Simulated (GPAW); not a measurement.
## Cost against accuracy in the optics of ZrB2

How far do the settings move the optical read-outs of ZrB2?

Calculated with GPAW 26.7.0; DFT, PBE, plane-wave PAW (GPAW data sets), scalar-relativistic, RPA, optical limit.

Most raw output is cut from this account.

**1. The starting structure**

The structure is hexagonal, space group P6/mmm (No. 191). The conventional cell has a = 3.170 Å, b = 3.170 Å, c = 3.533 Å, α = 90.00°, β = 90.00°, γ = 120.00°. Nearest to Zr lie 12 B at 2.54 Å. Nearest to B lie 3 B at 1.83 Å and 6 Zr at 2.54 Å. Farther neighbours are not listed.

**2. Ground state**

The self-consistent density comes first; it also tells whether there is a gap, which decides the occupations and the need for a Drude term.

This step: DFT, PBE, plane-wave PAW (GPAW data sets), scalar-relativistic, ground state (GPAW 26.7.0).

Contents of gs.py:

```python
from ase import Atoms
from ase.dft.bandgap import bandgap
from gpaw import GPAW, PW, FermiDirac

atoms = Atoms(['Zr', 'B', 'B'],
              cell=[[3.170000000002, 0.000000000000, 0.000000000000],
                    [-1.585000000001, 2.745300529998, 0.000000000000],
                    [0.000000000000, 0.000000000000, 3.533000000000]],
              scaled_positions=[[0.000000000000, 0.000000000000, 0.000000000000],
                                [0.666666666667, 0.333333333333, 0.500000000000],
                                [0.333333333333, 0.666666666667, 0.500000000000]],
              pbc=[True, True, True])
atoms.calc = GPAW(mode=PW(400), xc='PBE', kpts={'size': (8, 8, 6), 'gamma': True},
                  occupations=FermiDirac(0.05), maxiter=150, txt='gs.txt')
print('energy (eV)', atoms.get_potential_energy())
print('Fermi level (eV)', atoms.calc.get_fermi_level())
print('valence electrons', atoms.calc.get_number_of_electrons())
print('gap (eV)', bandgap(atoms.calc, output=None)[0])
print('direct gap (eV)', bandgap(atoms.calc, direct=True, output=None)[0])
atoms.calc.write('gs.gpw')
```

Command:

```sh
> OMP_NUM_THREADS=1 python gs.py
```

The job ended after 6.6 s (1 thread of Intel Xeon Platinum 8375C at 2.90GHz (Ice Lake), shared host; peak memory 0.13 GiB).

This step gave:

```
energy       : -23.79 eV
Fermi energy : 12.10 eV
electrons    : 18
```

There are states at the Fermi level within the smearing, so the occupations stay smeared and the carriers get a Drude term.

**3. Bands for the response**

At the fixed density, many empty bands are solved on the mesh of the response, since the spectrum sums over them.

This step: DFT, PBE, plane-wave PAW (GPAW data sets), scalar-relativistic, bands at fixed density (GPAW 26.7.0).

Contents of nscf.py:

```python
from ase.dft.bandgap import bandgap
from gpaw import GPAW, FermiDirac

calc = GPAW('gs.gpw').fixed_density(kpts={'size': (18, 18, 12), 'gamma': True}, nbands=33, convergence={'bands': 27},
                                    occupations=FermiDirac(0.05), txt='nscf.txt')
print('gap (eV)', bandgap(calc, output=None)[0])
print('direct gap (eV)', bandgap(calc, direct=True, output=None)[0])
print('top band over the Fermi level (eV)', min(calc.get_eigenvalues(kpt=k)[26] for k in range(len(calc.get_ibz_k_points()))) - calc.get_fermi_level())
calc.write('full.gpw', mode='all')
```

Command:

```sh
> OMP_NUM_THREADS=1 python nscf.py
```

The job ended after 54 s (1 thread; peak memory 0.25 GiB).

**4. Dielectric function, RPA**

Transitions between filled and empty bands, summed over the zone, give the optical response, so mesh, band count and broadening shape it.

The induced potential is part of this response.

This step: DFT, PBE, plane-wave PAW (GPAW data sets), scalar-relativistic, RPA, optical limit (GPAW 26.7.0).

Contents of df.py:

```python
from gpaw.response.df import DielectricFunction

df = DielectricFunction('full.gpw', frequencies={'type': 'nonlinear', 'domega0': 0.03, 'omega2': 8},
                        ecut=80,
                        eta=0.1,
                        nbands=27,
                        rate=0.1,
                        txt='df.txt')
for direction in ['x', 'z']:
    df.get_dielectric_function(xc='RPA', direction=direction, filename=f'df_{direction}.csv')
```

Command:

```sh
> OMP_NUM_THREADS=1 python df.py
```

Run time: 18 s. Hardware: 1 thread; peak memory 0.31 GiB.

The Im ε has structure finer than the step of the table below, so its rows give means over 0.5 eV, whole bins alone (the curve runs from 0.305 to 19.9 eV). Peaks (eV: height): E ∥ x 1.08: 37.3, 2.17: 25.0; E ∥ z 0.81: 35.1, 1.04: 35.6, 3.64: 15.5.

Sum at mesh points, not converged in k. Table of Im ε by photon energy; means over each step:

```
photon energy (eV)  E ∥ x  E ∥ z
               1.0   33.0   31.3
               1.5   26.3   21.8
               2.0   21.7   20.8
               2.5   16.3   17.9
               3.0   12.5   12.4
               3.5   11.6   13.2
               4.0   9.89   11.5
               4.5   8.98   10.2
               5.0   8.21   8.27
               5.5   8.17   8.36
               6.0   7.67   6.92
               6.5   7.02   6.84
               7.0   7.46   8.29
               7.5   7.29   8.35
               8.0   6.93   7.16
               8.5   7.33   8.29
               9.0   7.12   6.47
               9.5   6.42   5.71
              10.0   6.73   5.57
              10.5   5.36   4.47
              11.0   3.80   3.30
              11.5   3.44   2.45
              12.0   3.06   2.41
              12.5   2.46   1.99
              13.0   2.31   1.74
              13.5   1.99   1.60
              14.0   1.70   1.41
              14.5   1.41   1.09
              15.0   1.15   1.12
              15.5   1.08  0.939
              16.0  0.961  0.835
              16.5  0.824  0.638
              17.0  0.770  0.600
              17.5  0.714  0.530
              18.0  0.635  0.570
              18.5  0.558  0.550
              19.0  0.515  0.457
              19.5  0.413  0.409
```

**5. Broadening, 0.3 eV**

Only the lines' width or shape changes, not the transitions.

Contents of df.py:

```python
from gpaw.response.df import DielectricFunction

df = DielectricFunction('full.gpw', frequencies={'type': 'nonlinear', 'domega0': 0.03, 'omega2': 8},
                        ecut=80,
                        eta=0.3,
                        nbands=27,
                        rate=0.1,
                        txt='df.txt')
for direction in ['x']:
    df.get_dielectric_function(xc='RPA', direction=direction, filename=f'df_{direction}.csv')
```

Command:

```sh
> OMP_NUM_THREADS=1 python df.py
```

The job ended after 17 s (1 thread; peak memory 0.31 GiB).

The Im ε has structure finer than the step of the table below, so its rows give means over 0.5 eV, whole bins alone (the curve runs from 0.305 to 19.9 eV). Peaks (eV: height): base run 1.08: 37.3, 2.17: 25.0.

The runs together. Im ε against photon energy; means over each step:

```
photon energy (eV)  base run  broadening, 0.3 eV
               1.0      33.0                26.4
               1.5      26.3                22.9
               2.0      21.7                19.5
               2.5      16.3                15.7
               3.0      12.5                12.3
               3.5      11.6                11.3
               4.0      9.89                9.94
               4.5      8.98                8.88
               5.0      8.21                8.23
               5.5      8.17                8.02
               6.0      7.67                7.54
               6.5      7.02                7.12
               7.0      7.46                7.23
               7.5      7.29                7.11
               8.0      6.93                6.89
               8.5      7.33                7.00
               9.0      7.12                6.77
               9.5      6.42                6.36
              10.0      6.73                6.18
              10.5      5.36                5.18
              11.0      3.80                4.03
              11.5      3.44                3.49
              12.0      3.06                3.07
              12.5      2.46                2.60
              13.0      2.31                2.32
              13.5      1.99                2.03
              14.0      1.70                1.76
              14.5      1.41                1.48
              15.0      1.15                1.25
              15.5      1.08                1.13
              16.0     0.961                1.01
              16.5     0.824               0.891
              17.0     0.770               0.812
              17.5     0.714               0.747
              18.0     0.635               0.671
              18.5     0.558               0.595
              19.0     0.515               0.540
              19.5     0.413               0.461
```

**6. Local-field cutoff, 130 eV**

Local fields come from the short-wavelength part of the response; the cutoff sets how many plane waves describe it.

Contents of df.py:

```python
from gpaw.response.df import DielectricFunction

df = DielectricFunction('full.gpw', frequencies={'type': 'nonlinear', 'domega0': 0.03, 'omega2': 8},
                        ecut=130,
                        eta=0.1,
                        nbands=27,
                        rate=0.1,
                        txt='df.txt')
for direction in ['z']:
    df.get_dielectric_function(xc='RPA', direction=direction, filename=f'df_{direction}.csv')
```

Command:

```sh
> OMP_NUM_THREADS=1 python df.py
```

It took 20 s on 1 thread; peak memory 0.51 GiB.

The Im ε has structure finer than the step of the table below, so its rows give means over 0.5 eV, whole bins alone (the curve runs from 0.305 to 19.9 eV). Peaks (eV: height): base run 0.81: 35.1, 1.04: 35.6, 3.64: 15.5; local-field cutoff, 130 eV 0.81: 35.1, 1.04: 35.6, 3.64: 15.5.

The runs together. The Im ε by photon energy; means over each step:

| photon energy (eV) | base run | local-field cutoff, 130 eV |
| --- | --- | --- |
| 1.0 | 31.3 | 31.3 |
| 1.5 | 21.8 | 21.8 |
| 2.0 | 20.8 | 20.8 |
| 2.5 | 17.9 | 17.9 |
| 3.0 | 12.4 | 12.4 |
| 3.5 | 13.2 | 13.2 |
| 4.0 | 11.5 | 11.5 |
| 4.5 | 10.2 | 10.2 |
| 5.0 | 8.27 | 8.25 |
| 5.5 | 8.36 | 8.34 |
| 6.0 | 6.92 | 6.90 |
| 6.5 | 6.84 | 6.82 |
| 7.0 | 8.29 | 8.25 |
| 7.5 | 8.35 | 8.31 |
| 8.0 | 7.16 | 7.13 |
| 8.5 | 8.29 | 8.24 |
| 9.0 | 6.47 | 6.48 |
| 9.5 | 5.71 | 5.71 |
| 10.0 | 5.57 | 5.60 |
| 10.5 | 4.47 | 4.49 |
| 11.0 | 3.30 | 3.31 |
| 11.5 | 2.45 | 2.45 |
| 12.0 | 2.41 | 2.41 |
| 12.5 | 1.99 | 1.99 |
| 13.0 | 1.74 | 1.74 |
| 13.5 | 1.60 | 1.60 |
| 14.0 | 1.41 | 1.41 |
| 14.5 | 1.09 | 1.10 |
| 15.0 | 1.12 | 1.12 |
| 15.5 | 0.939 | 0.942 |
| 16.0 | 0.835 | 0.838 |
| 16.5 | 0.638 | 0.640 |
| 17.0 | 0.600 | 0.602 |
| 17.5 | 0.530 | 0.530 |
| 18.0 | 0.570 | 0.570 |
| 18.5 | 0.550 | 0.551 |
| 19.0 | 0.457 | 0.457 |
| 19.5 | 0.409 | 0.409 |

**7. Carrier damping, 0.4 eV**

The carriers' scattering rate is a typed number in the Drude term.

Contents of df.py:

```python
from gpaw.response.df import DielectricFunction

df = DielectricFunction('full.gpw', frequencies={'type': 'nonlinear', 'domega0': 0.03, 'omega2': 8},
                        ecut=80,
                        eta=0.1,
                        nbands=27,
                        rate=0.4,
                        txt='df.txt')
for direction in ['x']:
    df.get_dielectric_function(xc='RPA', direction=direction, filename=f'df_{direction}.csv')
```

Command:

```sh
> OMP_NUM_THREADS=1 python df.py
```

Run time: 16 s. Hardware: 1 thread; peak memory 0.31 GiB.

The runs together. Table of Im ε by photon energy; read off at these points:

```
photon energy (eV)  base run  carrier damping, 0.4 eV
              0.50      52.6                        -
              1.00      33.9                        -
              1.08      37.2                        -
              1.50      24.1                     28.9
              2.00      19.6                     21.8
              2.17      25.0                     26.8
              2.50      17.4                     18.5
              3.00      11.3                     12.0
              3.18      14.6                     15.2
              3.50      12.0                     12.4
              4.00      10.2                     10.5
              4.50      8.99                     9.20
              5.00      7.75                     7.90
              5.50      8.23                     8.34
              6.00      7.46                     7.55
              6.50      7.31                     7.38
              7.00      7.62                     7.67
              7.50      7.34                     7.39
              8.00      7.02                     7.06
              8.50      7.34                     7.37
              9.00      7.01                     7.04
              9.50      6.13                     6.16
             10.00      6.62                     6.63
             10.50      5.32                     5.33
             11.00      3.74                     3.75
             11.50      3.49                     3.50
             12.00      3.03                     3.04
             12.50      2.37                     2.38
             13.00      2.35                     2.36
             13.50      2.07                     2.08
             14.00      1.66                     1.67
             14.50      1.40                     1.41
             15.00      1.15                     1.15
             15.50      1.08                     1.09
             16.00     0.946                    0.950
             16.50     0.829                    0.833
             17.00     0.793                    0.797
             17.50     0.691                    0.695
             18.00     0.638                    0.641
             18.50     0.587                    0.590
             19.00     0.525                    0.528
             19.50     0.402                    0.405
```

**8. What came out**

What this shows: The carriers' damping of 0.1 eV is typed, not computed; it shapes the response at the lowest energies. In this version of GPAW the matrix elements of the optical limit are incomplete, which can lower ε − 1 by up to a tenth where first-row anions or d states rule, and shift it by more in d metals. GPAW's carrier term has the form −ωp²/(ω + i·rate)², which damps like twice the rate and fails at low energy, so the curves leave the lowest energies out. In the base run the sum runs over mesh points 0.15 Å⁻¹ apart with no interpolation, so peaks are partly noise of the mesh, and the Drude plasma energy, a sum over the Fermi surface, isn't converged. Besides steps told in other documents, this task had 1 step that the program refused or didn't finish; those not told in a step above aren't shown.

[Machine, clock and banner lines and Python warnings are left out of the logs.]

[Logs are printed without paths, hosts, clocks, repeated set-up lines and the standing remarks that a program may print on its own settings, such as how far it seeks lower states.]

[Hosts, paths, dates, database ids (printed as entryN), source tags and the programs' standing remarks are cut or masked in the printed files.]
